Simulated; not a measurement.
# Sb2Te2O (model structure): optical spectrum from first principles, part 3 of 3

Aim: the dielectric function of Sb2Te2O (model structure), and the optical constants that follow from it. The structure is a model built here, which may or may not match a known phase. It was built so: All Bi replaced by Sb and S replaced by O in the R-3m structure of Bi2Te2S.

DFT, PBE, plane-wave PAW, default files, scalar-relativistic, independent-particle optical response without local fields.

So far. Step 3 (Ground state and bands): There is a gap, 0.54 eV on the path, so no carriers' term is needed. The cell is left with a pressure of 0.0 GPa after its relaxation.

**4. Spectrum**

The spectrum is a sum over vertical transitions between filled and empty bands at the fixed density, so many empty bands are needed.

This step: DFT, PBE, plane-wave PAW, default files, scalar-relativistic, independent-particle optical response without local fields.

input.yaml reads:

```yaml
crystal:
  lattice:
    - [2.0147715486, 1.1632288941, 9.9098473079]
    - [-2.0147715486, 1.1632288941, 9.9098473079]
    - [0.0, -2.3264577936, 9.9098473073]
  atoms:
    - { symbol: Te, position: [0.7706930068, 0.7706930068, 0.7706930068] }
    - { symbol: Te, position: [0.2293069932, 0.2293069932, 0.2293069932] }
    - { symbol: Sb, position: [0.3765175846, 0.3765175846, 0.3765175846] }
    - { symbol: Sb, position: [0.6234824154, 0.6234824154, 0.6234824154] }
    - { symbol: O, position: [0.0, 0.0, 0.0] }
kpoints:
  mp_grid: { grid: [7, 7, 7] }
scf:
  occupations: { method: fixed }
hamiltonian:
  xc: pbe
  pseudopotentials: { kind: paw }
output:
  optics:
    e_range: [0, 30]
    de: 0.05
    sigma: 0.2
    nscf_kmesh: { grid: [7, 7, 7] }
    bands: auto
```

Run with:

```bash
dft run input.yaml --threads 2 --pin off --max-ram 5120MiB --backend cpu --events-out ev --progress --plain --runs-dir out
```

Numbers of over 12 decimals in the logs are rounded to 6 here.

The log of the run:

```text
[...]
Crystal: 5 atoms, lattice volume = 139.351 Å³
Basis set: ecut = 420 eV, 2745 PW (Γ), FFT grids on a1−a3, a2−a3, a3
Bands: 41, of which v1, the nominal top of the filled ones, is band 34 counted from 1 (33 counted from 0)
Symmetry: 12 space group operations
[...]
k-points: 44 of 343
[...]
SCF iter   1: F=—  HF=-27495.249499 eV  |F-HF|=—  |Δ(HF+E_count)|=         —  Δρ=2.62e-3  dr2=1.37e-2  ethr=1.77e-3  ⟨swp⟩=5.0  Hψ=6089  notcnv=0  defer=197
[...]
SCF iter  13: F=-27495.247728 eV  HF=-27495.247728 eV  |F-HF|=0.00e0  |Δ(HF+E_count)|=  1.46e-11  Δρ=3.38e-8  dr2=2.94e-12  ethr=1.00e-12  ⟨swp⟩=2.0  Hψ=4016  notcnv=0
SCF 1 converged in 13 iterations: F = -27495.247728 eV  dr2 = 2.94e-12
[...]
output.optics: what the bands over the 157 summed would add to eps1, eps2 and the energy-loss function is held between a lower and an upper bound (5 Lanczos steps). eps1, eps2 and their loss function (loss_summed_bands) are given on every row as the summed bands alone make them. Along an axis, on a row where the two bounds hold the loss function to about 1 % of the greater of itself and 0.5 % of |1/eps|, its cell (loss_completed) is given, with the completed eps1 and eps2 that it is formed of (a cell that is left empty reads nan in the table and null in the record). The two bounds hold it so along every axis on all 601 rows up to 30.000 eV. [rest of the remark cut]
SCF converged after 13 iterations
Free energy (F): -27495.247728 eV
[...]
Internal energy: -27495.247728 eV  (E = F + TS)
E sigma→0 (E₀):  -27495.247728 eV
Fermi energy:    8.429881 eV
[...]
--- Band table (eV; the first three rows and the last of 44) ---
  k-point 0: bands = [... 30 lower, 7.4898, 7.8983, 7.8983, 8.4299, 9.0660, 9.9871, 9.9871, 11.3582, ... 3 higher]
  k-point 1: bands = [... 30 lower, 7.0366, 7.3682, 7.5694, 8.0015, 9.9646, 10.4015, 10.7747, 11.1091, ... 3 higher]
  k-point 2: bands = [... 30 lower, 6.7954, 6.8612, 7.3605, 7.7348, 9.1558, 10.9866, 11.0445, 11.5586, ... 3 higher]
  k-point 43: bands = [... 30 lower, 7.3030, 7.3133, 7.6489, 7.9906, 9.8340, 10.3360, 10.3501, 11.3635, ... 3 higher]
```

The job ended after 11 min (2 threads of Arm Neoverse V1, shared host; peak memory 2.1 GiB; 18 min of CPU time).

This step gave:

| Quantity | Value |
| --- | --- |
| electronic dielectric constant ε∞, mean over x, y and z (by symmetry where fewer were run) | 21.75 |
| absorption onset, first axis (α over 10⁴ cm⁻¹, or the direct gap if that lies higher) | 0.7146 eV |
| main peak of Im epsilon, first axis | 2.079 eV |
| centre of weight of the strongest loss peak in the window | 16.13 eV |
| photocurrent from vertical transitions in a film 500 nm thick on a perfect mirror (two passes), AM1.5G, no front reflection, all carriers collected | 58.92 mA/cm² |
| least direct gap on the mesh | 0.6361 eV |
| bands summed | 157 |
| spectra valid up to | 42.78 eV |
| program's estimate of the k-sum error in Im epsilon | 0.25 % |
| electrons in the f-sum | 66.48 |

The Im ε has structure finer than the step of the table below, so its rows give means over 1 eV, whole bins alone (the curve runs from 0 to 30 eV). Peaks (eV: height): E ∥ x or y 2.1: 40.0; E ∥ z 1.9: 15.9, 2.9: 21.3, 3.9: 17.3.

Im ε against photon energy; means over each step:

```
photon energy (eV)  E ∥ x or y   E ∥ z
                 1        6.16    4.61
                 2        33.0    13.8
                 3        20.7    17.7
                 4        11.6    16.7
                 5        7.04    11.7
                 6        3.40    3.51
                 7        2.30    2.73
                 8        3.31    3.99
                 9        2.24    2.92
                10        1.59    1.44
                11        1.16    1.02
                12       0.956   0.746
                13       0.739   0.544
                14       0.600   0.482
                15       0.436   0.379
                16       0.291   0.274
                17       0.239   0.226
                18       0.228   0.208
                19       0.209   0.211
                20       0.186   0.184
                21       0.152   0.154
                22       0.135   0.136
                23       0.131   0.131
                24       0.112   0.124
                25      0.0937  0.0958
                26      0.0781  0.0722
                27      0.0690  0.0622
                28      0.0595  0.0610
                29      0.0519  0.0615
```

Table of Re ε by photon energy:

```
photon energy (eV)  E ∥ x or y   E ∥ z
                 0        23.8    17.7
                 1        30.9    21.1
                 2        20.3    14.9
                 3       -11.7    5.63
                 4       -2.82    2.06
                 5       -5.86   -7.06
                 6       -3.93   -4.82
                 7       -1.10   -1.02
                 8       -1.13   -1.98
                 9       -1.64   -2.08
                10       -1.22   -1.91
                11      -0.863   -1.14
                12      -0.633  -0.836
                13      -0.486  -0.478
                14      -0.271  -0.248
                15      -0.121  -0.112
                16      0.0225  0.0468
                17       0.208   0.234
                18       0.324   0.332
                19       0.405   0.437
                20       0.473   0.470
                21       0.526   0.543
                22       0.604   0.596
                23       0.641   0.664
                24       0.685   0.687
                25       0.725   0.717
                26       0.769   0.770
                27       0.810   0.821
                28       0.854   0.864
                29       0.903   0.917
                30       0.998   0.992
```

The refractive index n and extinction k by photon energy:

```
photon energy (eV)  n, E ∥ x or y  k, E ∥ x or y  n, E ∥ z  k, E ∥ z
                 0           4.87              0      4.21         0
                 1           5.58          0.473      4.62     0.533
                 2           5.68           3.47      4.28      1.84
                 3           2.33           4.14      3.66      2.79
                 4           2.21           2.78      3.11      2.76
                 5           1.31           2.75      1.82      3.22
                 6          0.803           2.14     0.687      2.30
                 7          0.797           1.32     0.843      1.32
                 8           1.07           1.51      1.17      1.83
                 9          0.757           1.49     0.951      1.73
                10          0.636           1.28     0.450      1.46
                11          0.527           1.07     0.437      1.16
                12          0.496          0.938     0.375     0.988
                13          0.448          0.829     0.334     0.768
                14          0.472          0.703     0.377     0.625
                15          0.415          0.541     0.368     0.497
                16          0.390          0.360     0.399     0.335
                17          0.512          0.232     0.527     0.207
                18          0.600          0.190     0.601     0.172
                19          0.657          0.161     0.680     0.161
                20          0.701          0.133     0.698     0.131
                21          0.733          0.103     0.744     0.103
                22          0.782         0.0851     0.777    0.0882
                23          0.805         0.0823     0.819    0.0797
                24          0.831         0.0683     0.832    0.0737
                25          0.853         0.0539     0.849    0.0557
                26          0.878         0.0442     0.879    0.0407
                27          0.901         0.0380     0.907    0.0342
                28          0.925         0.0318     0.930    0.0325
                29          0.951         0.0267     0.958    0.0311
                30          0.999         0.0345     0.997    0.0388
```

Table of reflectivity at normal incidence by photon energy; read off at these points:

```
photon energy (eV)  E ∥ x or y (%)  E ∥ z (%)
               0.0            43.5       38.0
               1.0            48.7       42.0
               2.0            59.9       45.3
               3.0            67.0       50.4
               4.0            50.9       49.3
               5.0            59.4       60.3
               5.2            61.4       63.0
               5.6            57.5       67.9
               6.0            58.9       66.2
               7.0            35.8       34.3
               8.0            34.7       41.9
               8.6            44.0       39.3
               9.0            42.8       44.0
              10.0            40.9       57.3
              11.0            39.3       48.6
              12.0            36.3       47.7
              13.0            35.6       43.6
              14.0            29.0       34.0
              14.4            34.3       30.4
              15.0            27.7       30.5
              16.0            24.3       22.9
              17.0            12.5       11.3
              18.0            7.54       7.28
              19.0            5.18       4.50
              20.0            3.68       3.74
              21.0            2.73       2.49
              22.0            1.73       1.81
              23.0            1.37       1.19
              24.0           0.995      0.998
              25.0           0.711      0.760
              26.0           0.476      0.465
              27.0           0.311      0.272
              28.0           0.180      0.160
              29.0          0.0824     0.0710
              30.0          0.0297     0.0379
```

Table of loss function −Im 1/ε at q → 0 by energy loss; read off at these points:

```
energy loss (eV)  E ∥ x or y   E ∥ z
               0           0       0
               1     0.00535  0.0105
               2      0.0201  0.0334
               3      0.0378  0.0455
               4      0.0773  0.0573
               5      0.0836  0.0626
               6       0.126  0.0952
               7       0.374   0.372
               8       0.275   0.192
               9       0.290   0.218
              10       0.393   0.243
              11       0.560   0.433
              12       0.734   0.593
              13       0.943    1.04
              14        1.29    1.66
              15        2.08    2.50
              16        3.53    3.63
              17        2.38    2.13
              18        1.45    1.35
              19        1.01   0.918
              20       0.719   0.720
              21       0.506   0.481
              22       0.348   0.366
              23       0.309   0.285
              24       0.235   0.252
              25       0.172   0.181
              26       0.130   0.119
              27       0.104  0.0916
              28      0.0801  0.0806
              29      0.0621  0.0706
              30      0.0689  0.0780
```

At chosen wavelengths:

```
wavelength (nm)  n xy   k xy  R (%) xy  1/α xy   n z    k z  R (%) z   1/α z
           1550  5.42  0.235      47.5  525 nm  4.62  0.308     41.7  401 nm
            633  5.81  3.318      59.5   15 nm  4.37  1.818     45.6   28 nm
            532  4.30  3.977      60.8   11 nm  4.05  1.615     42.4   26 nm
            405  2.11  3.920      66.3  8.2 nm  3.48  2.787     50.0   12 nm
            365  2.00  2.948      54.8  9.9 nm  3.09  2.274     43.6   13 nm
            248  1.31  2.752      59.4  7.2 nm  1.82  3.221     60.3  6.1 nm
            193  0.61  1.790      58.1  8.6 nm  0.71  1.800     53.8  8.5 nm
```

Rows near the edge hang on the gap, which this functional as a rule makes too small, and phonon-assisted absorption is left out.

In reflection the computed colour is light grey: x = 0.310, y = 0.322, luminous reflectivity 55 %.

The f-sum over the summed bands holds 66.5 of the cell's 68 electrons outside the frozen cores. Up to 30 eV the strength has a mean oscillator energy of 3.4 eV, well above the main peak, so higher transitions carry much of it.

**5. Static response with local fields**

Perturbation theory gives the static response with local fields and the functional's kernel, and it needs no empty bands.

This step: DFT, PBE, plane-wave PAW, default files, scalar-relativistic, static field response by perturbation theory with local fields.

input.yaml, as its differences from that of step 4:

```diff
@@ -18,8 +18,2 @@
   pseudopotentials: { kind: paw }
-output:
-  optics:
-    e_range: [0, 30]
-    de: 0.05
-    sigma: 0.2
-    nscf_kmesh: { grid: [7, 7, 7] }
-    bands: auto
+dielectric: {}
```

The log of the run:

```text
[...]
Crystal: 5 atoms, lattice volume = 139.351 Å³
Basis set: ecut = 420 eV, 2745 PW (Γ), exchange–correlation on 144×144×144 points (8 copies of the dense FFT grid, shifted against one another)
Bands: 41, of which v1, the nominal top of the filled ones, is band 34 counted from 1 (33 counted from 0)
Symmetry: 12 space group operations
k-points: 100 of 343 (irreducible under 2 space group operations, time reversal used)
[...]
SCF iter   1: F=—  HF=-27495.249324 eV  |F-HF|=—  |Δ(HF+E_count)|=         —  Δρ=2.62e-3  dr2=1.37e-2  ethr=1.77e-3  ⟨swp⟩=5.0  Hψ=13882  notcnv=0  defer=446
[...]
SCF iter  11: F=-27495.247709 eV  HF=-27495.247709 eV  |F-HF|=6.91e-11  |Δ(HF+E_count)|=  3.13e-10  Δρ=1.65e-7  dr2=5.15e-11  ethr=1.00e-12  ⟨swp⟩=8.7  Hψ=18887  notcnv=0
SCF 1 converged in 11 iterations: F = -27495.247709 eV  dr2 = 5.15e-11
[...]
DFPT response loops at Γ: preconditioner auto → Resta (q_TF=auto, 2.421 Å⁻¹)  ε∞=10.1 (no band partly filled); β = 1.00, the filter's whole step (`scf.mixing.beta` (0.50) is not read by the response loops at its default; to damp them type it under 1.00, their step now; it binds the ground state too); Broyden in place of MSR1
── the response to a field inside a basis, on 14×14×14 k-points: an SCF that follows is theirs, and a resumed run solves both again ──
Bands: 35, of which v1, the nominal top of the filled ones, is band 34 counted from 1 (33 counted from 0)
k-points: 280 of 2744
[...]
Eigensolver: Dense (280 Hₖ)
SCF iter   1: F=—  HF=-27495.185693 eV  |F-HF|=—  |Δ(HF+E_count)|=         —  Δρ=2.64e-4  dr2=4.77e-5  ethr=1.00e-1
[...]
SCF iter   5: F=-27495.185705 eV  HF=-27495.185705 eV  |F-HF|=2.88e-8  |Δ(HF+E_count)|=   2.93e-7  Δρ=7.85e-6  dr2=9.63e-8  ethr=8.73e-10
SCF 1 converged in 5 iterations: F = -27495.185705 eV  dr2 = 9.63e-8
[...]
SCF converged after 11 iterations
Free energy (F): -27495.247709 eV
[...]
Internal energy: -27495.247709 eV  (E = F + TS)
E sigma→0 (E₀):  -27495.247709 eV
Fermi energy:    8.429877 eV
[...]
--- Band table (eV; the first three rows and the last of 100) ---
  k-point 0: bands = [... 30 lower, 7.4898, 7.8983, 7.8983, 8.4299, 9.0660, 9.9871, 9.9871, 11.3582, ... 3 higher]
  k-point 1: bands = [... 30 lower, 7.0366, 7.3682, 7.5693, 8.0015, 9.9646, 10.4015, 10.7747, 11.1091, ... 3 higher]
  k-point 2: bands = [... 30 lower, 6.7954, 6.8612, 7.3605, 7.7348, 9.1558, 10.9866, 11.0445, 11.5586, ... 3 higher]
  k-point 99: bands = [... 30 lower, 7.3030, 7.3133, 7.6489, 7.9906, 9.8340, 10.3360, 10.3501, 11.3635, ... 3 higher]
--- Dielectric response (ions clamped): 3 representative field directions + reference, inside a basis on a mesh of 2744 k-points (Σ response iterations 21) ---
  ε∞ (high-frequency dielectric tensor):
       22.625730     0.000000    -0.000000
        0.000000    22.625730     0.000000
       -0.000000     0.000000     9.958945
  Born effective charges Z* (e; rows j = field, columns β = displacement):
    site 0:
        -2.57002   -0.00000    0.00000
        -0.00000   -2.57002   -0.00000
         0.00000   -0.00000   -0.43853
    site 1:
        -2.57002   -0.00000    0.00000
        -0.00000   -2.57002   -0.00000
         0.00000   -0.00000   -0.43853
    site 2:
         5.97610    0.00000   -0.00000
         0.00000    5.97610    0.00000
        -0.00000    0.00000    1.39543
    site 3:
         5.97610    0.00000   -0.00000
         0.00000    5.97610    0.00000
        -0.00000    0.00000    1.39543
    site 4:
        -6.81216    0.00000    0.00000
        -0.00000   -6.81216   -0.00000
         0.00000   -0.00000   -1.91380
  Z* charge neutrality: 2.150e-2 e pre-enforcement
  solved inside a basis spanned on kpoints, on 14×14×14 k-points, its susceptibility summed on 18×18×18: ε∞ is read to err by 1.2e-1, Z* by 6.8e-2 e (field_mesh: kpoints solves on kpoints); Z* is corrected for what the basis lacks
```

The job ended after 14 min (2 threads; peak memory 3.5 GiB; 29 min of CPU time).

This step gave:

- electronic dielectric constant ε∞, mean over x, y and z (by symmetry where fewer were run): 18.40

ε∞ with local fields:

```
22.63  0.00  0.00
 0.00 22.63  0.00
 0.00  0.00  9.96
```

Diagonal elements. Born, by row:

```
atom  Z*xx (e)  Z*yy (e)  Z*zz (e)
 Te1     -2.57     -2.57    -0.439
 Te2     -2.57     -2.57    -0.439
 Sb3     5.976     5.976     1.395
 Sb4     5.976     5.976     1.395
  O5    -6.812    -6.812    -1.914
```

The principal values of the ε∞ with local fields are 9.96, 22.63 and 22.63.

**6. What came out**

| Property | Result |
| --- | --- |
| gap on the path | 0.540 eV |
| least direct gap on the path | 0.636 eV |
| electronic dielectric constant ε∞, mean over x, y and z (by symmetry where fewer were run) (independent particles) | 21.8 |
| absorption onset, first axis (α over 10⁴ cm⁻¹, or the direct gap if that lies higher) | 0.715 eV |
| main peak of Im epsilon, first axis | 2.08 eV |
| centre of weight of the strongest loss peak in the window, first axis | 16.1 eV |
| photocurrent from vertical transitions in a film 500 nm thick on a perfect mirror (two passes), AM1.5G, no front reflection, all carriers collected | 58.9 mA/cm² |
| electronic dielectric constant ε∞, mean over x, y and z (by symmetry where fewer were run) (static response with local fields) | 18.4 |

**Reading.** At this level (PBE, independent particles) Sb2Te2O has a mean ε∞ = 21.8 (18.4 with local fields) and n = 5.42 at 1550 nm (E ∥ x); absorption sets in near 0.7 eV, and Im ε peaks at 2.1 eV (E ∥ x). The cell grew by 8.7 % in volume. The gap is indirect (0.54 eV), so absorption without phonons can begin only at the direct gap of 0.64 eV. The absorption coefficient passes 10⁴ cm⁻¹ at 0.71 eV, in the infrared, so it absorbs across the visible. The strongest loss structure up to 30 eV has its centre of weight at 16.1 eV; a free-electron gas of the 66.5 electrons in the f-sum would put its plasmon at 25.6 eV. The static values by axis are 23.76 (xy), 17.74 (z). The f-sum over the summed bands holds 66.5 of the cell's 68 electrons outside the frozen cores. Up to 30 eV the strength has a mean oscillator energy of 3.4 eV, well above the main peak, so higher transitions carry much of it. In reflection the computed colour is light grey: x = 0.310, y = 0.322, luminous reflectivity 55 %. In the base spectrum excitons and phonon-assisted transitions are missing, and so are local fields; PBE gaps are as a rule too small, which pulls the onset down and ε∞ up. In the base run ε includes the program's bounded estimate of what the bands above those summed add. Spin-orbit coupling is left out although heavy atoms are present.

[Logs are printed without paths, hosts, clocks, repeated set-up lines and the standing remarks that a program may print on its own settings, such as how far it seeks lower states.]

[Hosts, paths, dates, database ids (printed as entryN), source tags and the programs' standing remarks are cut or masked in the printed files.]
